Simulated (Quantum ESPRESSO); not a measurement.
# GaAs (F-43m): a volume series of phonon spectra

Aim: how the vibrations of GaAs shift with volume, and the expansion that follows.

Measurements to reproduce:
- volume expansion coefficient 16.2 1e-6/K, heat capacity C_P per formula unit 46.8 J/mol/K and bulk modulus 74.8 GPa near room temperature (given in “High-Throughput Prediction of Finite-Temperature Properties using the Quasi-Harmonic Approximation”, 2016, arXiv:1603.06924)

Method: DFT LDA, scalar-relativistic, plane waves, GBRV ultrasoft pseudopotentials, in Quantum ESPRESSO 7.5.

### 1. The structure

Symmetry: F-43m, No. 216, cubic system. The conventional cell has a = 5.654 Å, b = 5.654 Å, c = 5.654 Å, α = 90.00°, β = 90.00°, γ = 90.00°. Nearest to Ga lie 4 As at 2.45 Å. Nearest to As lie 4 Ga at 2.45 Å. Farther neighbours are not listed.

### 2. A first coarse run

Before spending time, one coarse run tells the gap and the pressure of the starting cell.

Input file probe.in:

```
&CONTROL
  calculation = 'scf'
  prefix      = 'x'
  outdir      = './tmp'
  pseudo_dir  = './pseudo'
  tprnfor     = .true.
  tstress     = .true.
  verbosity   = 'high'
/
&SYSTEM
  ibrav       = 0
  nat         = 2
  ntyp        = 2
  ecutwfc     = 34.0
  ecutrho     = 204.0
  occupations = 'smearing'
  smearing    = 'gaussian'
  degauss     = 0.01
/
&ELECTRONS
  conv_thr         = 1.0d-07
  mixing_beta      = 0.7
  electron_maxstep = 100
/
ATOMIC_SPECIES
 Ga     69.7230  Ga.upf
 As     74.9216  As.upf
CELL_PARAMETERS angstrom
     0.000000000    2.826850000    2.826850000
     2.826850000    0.000000000    2.826850000
     2.826850000    2.826850000    0.000000000
ATOMIC_POSITIONS crystal
 Ga     0.000000000   0.000000000   0.000000000
 As     0.250000000   0.250000000   0.250000000
K_POINTS automatic
 6 6 6 0 0 0
```

Command:

```sh
$ OMP_NUM_THREADS=1 mpirun -n 4 pw.x -nk 4 -in probe.in > probe.out
```

The program printed:

```text
Program PWSCF v.7.5

     This program is part of the open-source Quantum ESPRESSO suite
     for quantum simulation of materials; please cite
         "P. Giannozzi et al., J. Phys.:Condens. Matter 21 395502 (2009);
         "P. Giannozzi et al., J. Phys.:Condens. Matter 29 465901 (2017);
         "P. Giannozzi et al., J. Chem. Phys. 152 154105 (2020);
     in publications or presentations arising from this work. More details at

     Message from routine setup:
     using ibrav=0 with symmetry is DISCOURAGED, use correct ibrav instead

     G-vector sticks info
     --------------------
     sticks:   dense  smooth     PW     G-vecs:    dense   smooth      PW
     Sum         805     535    163                15065     8099    1459

     Using Slab Decomposition

     bravais-lattice index     =            0
     lattice parameter (alat)  =       7.5547  a.u.
     unit-cell volume          =     304.8842 (a.u.)^3
     number of atoms/cell      =            2
     number of atomic types    =            2
     number of electrons       =        24.00
     number of Kohn-Sham states=           16
     kinetic-energy cutoff     =      34.0000  Ry
     charge density cutoff     =     204.0000  Ry
     scf convergence threshold =      1.0E-07
     mixing beta               =       0.7000
     number of iterations used =            8  plain     mixing
     Exchange-correlation= SLA  PZ   NOGX NOGC
                           (   1   1   0   0   0   0   0)

     celldm(1)=   7.554690  celldm(2)=   0.000000  celldm(3)=   0.000000
     celldm(4)=   0.000000  celldm(5)=   0.000000  celldm(6)=   0.000000

     crystal axes: (cart. coord. in units of alat)
               a(1) = (   0.000000   0.707107   0.707107 )
               a(2) = (   0.707107   0.000000   0.707107 )
               a(3) = (   0.707107   0.707107   0.000000 )

     reciprocal axes: (cart. coord. in units 2 pi/alat)
               b(1) = ( -0.707107  0.707107  0.707107 )
               b(2) = (  0.707107 -0.707107  0.707107 )
               b(3) = (  0.707107  0.707107 -0.707107 )

     PseudoPot. # 1 for Ga read from file:
     ./pseudo/Ga.upf
     Pseudo is Ultrasoft + core correction, Zval = 19.0
     Using radial grid of  871 points,  6 beta functions with:
                l(1) =   0
                l(2) =   0
                l(3) =   1
                l(4) =   1
                l(5) =   2
                l(6) =   2
     Q(r) pseudized with  8 coefficients,  rinner =    1.250   1.250   1.250
                                                       1.250   1.250

     PseudoPot. # 2 for As read from file:
     ./pseudo/As.upf
     Pseudo is Ultrasoft + core correction, Zval =  5.0
     Using radial grid of  875 points,  6 beta functions with:
                l(1) =   0
                l(2) =   0
                l(3) =   1
                l(4) =   1
                l(5) =   2
                l(6) =   2
     Q(r) pseudized with  8 coefficients,  rinner =    1.300   1.300   1.300
                                                       1.300   1.300

     atomic species   valence    mass     pseudopotential
     Ga               19.00    69.72300     Ga( 1.00)
     As                5.00    74.92160     As( 1.00)

     24 Sym. Ops. (no inversion) found

                                    s                        frac. trans.

      isym =  1     identity

 cryst.   s( 1) = (     1          0          0      )
                  (     0          1          0      )
                  (     0          0          1      )

 cart.    s( 1) = (  1.0000000 -0.0000000  0.0000000 )
                  ( -0.0000000  1.0000000  0.0000000 )
                  ( -0.0000000  0.0000000  1.0000000 )

      isym =  2     180 deg rotation - cart. axis [0,0,1]

 cryst.   s( 2) = (     0          1         -1      )
                  (     1          0         -1      )
                  (     0          0         -1      )

 cart.    s( 2) = ( -1.0000000  0.0000000  0.0000000 )
                  (  0.0000000 -1.0000000  0.0000000 )
                  (  0.0000000 -0.0000000  1.0000000 )

      isym =  3     180 deg rotation - cart. axis [0,1,0]

 cryst.   s( 3) = (     0         -1          1      )
                  (     0         -1          0      )
                  (     1         -1          0      )

 cart.    s( 3) = ( -1.0000000 -0.0000000 -0.0000000 )
                  (  0.0000000  1.0000000 -0.0000000 )
                  (  0.0000000  0.0000000 -1.0000000 )

      isym =  4     180 deg rotation - cart. axis [1,0,0]

 cryst.   s( 4) = (    -1          0          0      )
                  (    -1          0          1      )
                  (    -1          1          0      )

 cart.    s( 4) = (  1.0000000  0.0000000 -0.0000000 )
                  ( -0.0000000 -1.0000000 -0.0000000 )
                  ( -0.0000000 -0.0000000 -1.0000000 )

      isym =  5     120 deg rotation - cart. axis [-1,-1,-1]

 cryst.   s( 5) = (     0          0          1      )
[...]
cart.    s( 5) = (  0.0000000  1.0000000 -0.0000000 )
[...]
isym =  6     120 deg rotation - cart. axis [-1,1,1]

 cryst.   s( 6) = (     1         -1          0      )
[...]
cart.    s( 6) = ( -0.0000000 -1.0000000 -0.0000000 )
[...]
isym =  7     120 deg rotation - cart. axis [1,1,-1]

 cryst.   s( 7) = (    -1          1          0      )
[...]
cart.    s( 7) = ( -0.0000000  1.0000000  0.0000000 )
[...]
isym =  8     120 deg rotation - cart. axis [1,-1,1]

 cryst.   s( 8) = (     0          0         -1      )
[...]
cart.    s( 8) = (  0.0000000 -1.0000000  0.0000000 )
[...]
isym =  9     120 deg rotation - cart. axis [1,1,1]

 cryst.   s( 9) = (     0          1          0      )
[...]
cart.    s( 9) = ( -0.0000000  0.0000000  1.0000000 )
[...]
isym = 10     120 deg rotation - cart. axis [-1,1,-1]

 cryst.   s(10) = (    -1          0          1      )
[...]
cart.    s(10) = (  0.0000000 -0.0000000  1.0000000 )
[...]
isym = 11     120 deg rotation - cart. axis [1,-1,-1]

 cryst.   s(11) = (     1          0         -1      )
[...]
cart.    s(11) = (  0.0000000  0.0000000 -1.0000000 )
[...]
isym = 12     120 deg rotation - cart. axis [-1,-1,1]

 cryst.   s(12) = (     0         -1          0      )
[...]
-86.9642 -86.9642 -86.9642  -7.8789  -7.8501  -7.8501  -7.7762  -7.7762
    -5.4871   4.1956   6.6004   6.6004   8.4642  11.2090  11.2090  11.5543

     occupation numbers
     1.0000   1.0000   1.0000   1.0000   1.0000   1.0000   1.0000   1.0000
     1.0000   1.0000   1.0000   1.0000   0.0000   0.0000   0.0000   0.0000

          k = 0.2357 0.2357-0.2357 (  1008 PWs)   bands (ev):

   -86.9642 -86.9642 -86.9640  -7.9187  -7.8402  -7.8402  -7.7743  -7.7743
    -4.6584   1.5352   6.0525   6.0525   8.0396  11.6273  11.6273  14.0782

     occupation numbers
     1.0000   1.0000   1.0000   1.0000   1.0000   1.0000   1.0000   1.0000
     1.0000   1.0000   1.0000   1.0000   0.0000   0.0000   0.0000   0.0000

          k =-0.3536-0.3536 0.3536 (  1008 PWs)   bands (ev):

   -86.9642 -86.9642 -86.9639  -7.9365  -7.8365  -7.8365  -7.7720  -7.7720
    -4.0401   0.2754   5.8374   5.8374   7.8196  11.5659  11.5659  14.5700

     occupation numbers
     1.0000   1.0000   1.0000   1.0000   1.0000   1.0000   1.0000   1.0000
     1.0000   1.0000   1.0000   1.0000   0.0000   0.0000   0.0000   0.0000

          k = 0.2357 0.0000-0.0000 (   998 PWs)   bands (ev):

[...]
occupation numbers
[...]
k = 0.3536 0.1179-0.1179 (  1022 PWs)   bands (ev):

[...]
occupation numbers
[...]
k =-0.2357-0.4714 0.4714 (  1017 PWs)   bands (ev):

[...]
occupation numbers
[...]
k =-0.1179-0.3536 0.3536 (  1019 PWs)   bands (ev):

[...]
occupation numbers
[...]
k = 0.0000-0.2357 0.2357 (  1013 PWs)   bands (ev):

[...]
occupation numbers
[...]
k = 0.4714 0.0000-0.0000 (  1030 PWs)   bands (ev):

[...]
occupation numbers
[...]
k =-0.1179-0.5893 0.5893 (  1026 PWs)   bands (ev):

[...]
occupation numbers
[...]
k =-0.0000-0.4714 0.4714 (  1031 PWs)   bands (ev):

[...]
occupation numbers
[...]
k =-0.7071 0.0000 0.0000 (  1034 PWs)   bands (ev):

[...]
occupation numbers
[...]
k =-0.2357-0.4714 0.7071 (  1032 PWs)   bands (ev):

[...]
occupation numbers
[...]
k =-0.1179-0.3536 0.5893 (  1032 PWs)   bands (ev):

   -86.9642 -86.9641 -86.9641  -7.9498  -7.8283  -7.8167  -7.7841  -7.7721
    -3.4891   0.4125   3.2882   4.5055  10.4903  11.2398  13.0974  14.3003

     occupation numbers
     1.0000   1.0000   1.0000   1.0000   1.0000   1.0000   1.0000   1.0000
     1.0000   1.0000   1.0000   1.0000   0.0000   0.0000   0.0000   0.0000

          k =-0.7071 0.2357 0.0000 (  1016 PWs)   bands (ev):

   -86.9641 -86.9641 -86.9640  -7.9588  -7.8201  -7.8104  -7.7912  -7.7685
    -3.2556   0.2205   3.6124   3.7517  10.1514  10.3379  14.0027  14.3009

     occupation numbers
     1.0000   1.0000   1.0000   1.0000   1.0000   1.0000   1.0000   1.0000
     1.0000   1.0000   1.0000   1.0000   0.0000   0.0000   0.0000   0.0000

     the Fermi energy is     7.1538 ev

!    total energy              =    -454.82119066 Ry
     estimated scf accuracy    <       0.00000003 Ry
     smearing contrib. (-TS)   =      -0.00002959 Ry
     internal energy E=F+TS    =    -454.82116107 Ry

     The total energy is F=E-TS. E is the sum of the following terms:
     one-electron contribution =    -407.25743218 Ry
     hartree contribution      =     211.22693296 Ry
     xc contribution           =     -78.88289660 Ry
     ewald contribution        =    -179.90776525 Ry

     convergence has been achieved in  10 iterations

     Forces acting on atoms (cartesian axes, Ry/au):

     atom    1 type  1   force =    -0.00000000    0.00000000   -0.00000000
     atom    2 type  2   force =     0.00000000    0.00000000   -0.00000000
     The non-local contrib.  to forces
     atom    1 type  1   force =     0.00000000    0.00000000    0.00000000
     atom    2 type  2   force =     0.00000000    0.00000000    0.00000000
     The ionic contribution  to forces
     atom    1 type  1   force =     0.00000000    0.00000000    0.00000000
     atom    2 type  2   force =    -0.00000000   -0.00000000   -0.00000000
     The local contribution  to forces
     atom    1 type  1   force =    -0.00000000   -0.00000000   -0.00000000
     atom    2 type  2   force =    -0.00000000   -0.00000000   -0.00000000
     The core correction contribution to forces
     atom    1 type  1   force =    -0.00000000    0.00000000   -0.00000000
     atom    2 type  2   force =     0.00000000   -0.00000000    0.00000000
     The Hubbard contrib.    to forces
     atom    1 type  1   force =     0.00000000    0.00000000    0.00000000
     atom    2 type  2   force =     0.00000000    0.00000000    0.00000000
     The SCF correction term to forces
     atom    1 type  1   force =     0.00000000   -0.00000000   -0.00000000
     atom    2 type  2   force =     0.00000000   -0.00000000   -0.00000000

     Total force =     0.000000     Total SCF correction =     0.000000

     Computing stress (Cartesian axis) and pressure

          total   stress  (Ry/bohr**3)                   (kbar)     P=      -20.00
  -0.00013595   0.00000000   0.00000000          -20.00        0.00        0.00
   0.00000000  -0.00013595   0.00000000            0.00      -20.00        0.00
   0.00000000   0.00000000  -0.00013595            0.00        0.00      -20.00

     kinetic stress (kbar)   8798.94     -0.00     -0.00
                               -0.00   8798.94     -0.00
                               -0.00     -0.00   8798.94

     local   stress (kbar)  -8060.97     -0.00      0.00
                               -0.00  -8060.97     -0.00
                                0.00     -0.00  -8060.97

     nonloc. stress (kbar)   1475.97      0.00      0.00
                               -0.00   1475.97      0.00
                                0.00     -0.00   1475.97

     hartree stress (kbar)  33971.98      0.00     -0.00
                                0.00  33971.98      0.00
                               -0.00      0.00  33971.98

     exc-cor stress (kbar)   9916.63      0.00      0.00
                                0.00   9916.63      0.00
                                0.00      0.00   9916.63

     corecor stress (kbar) -17187.68     -0.00      0.00
                               -0.00 -17187.68      0.00
                                0.00      0.00 -17187.68

     ewald   stress (kbar) -28934.86      0.00      0.00
                                0.00 -28934.86      0.00
                                0.00      0.00 -28934.86

     hubbard stress (kbar)      0.00      0.00      0.00
                                0.00      0.00      0.00
                                0.00      0.00      0.00

     DFT-D   stress (kbar)      0.00      0.00      0.00
[...]
XDM     stress (kbar)      0.00      0.00      0.00
[...]
dft-nl  stress (kbar)      0.00      0.00      0.00
                                0.00      0.00      0.00
                                0.00      0.00      0.00

     TS-vdW  stress (kbar)      0.00      0.00      0.00
                                0.00      0.00      0.00
                                0.00      0.00      0.00

     MDB     stress (kbar)      0.00      0.00      0.00
                                0.00      0.00      0.00
                                0.00      0.00      0.00

     3D-RISM stress (kbar)      0.00      0.00      0.00
                                0.00      0.00      0.00
                                0.00      0.00      0.00

     Writing all to output data dir ./tmp/x.save/ :
     XML data file, charge density, pseudopotentials, collected wavefunctions

   JOB DONE.
```

Run time: 2.6 s. Hardware: 4 MPI ranks of Arm Neoverse V2, shared host.

This step gave:

```yaml
volume_per_atom: 22.59 Å³
pressure: -2 GPa
gap_on_the_k_mesh: 0.2835 eV
```

The start is under -2 GPa at this level and looks like an insulator or semiconductor on this mesh.

(Part 1 of 7 ends here.)

[Logs are printed without paths, hosts, clocks, repeated set-up lines and the standing remarks that a program may print on its own settings, such as how far it seeks lower states.]

[Hosts, paths, dates, database ids (printed as entryN), source tags and the programs' standing remarks are cut or masked in the printed files.]

[A step with changed settings may run another functional than the one named; its input shows which.]

[Of the runs on displaced cells, only some may be shown.]
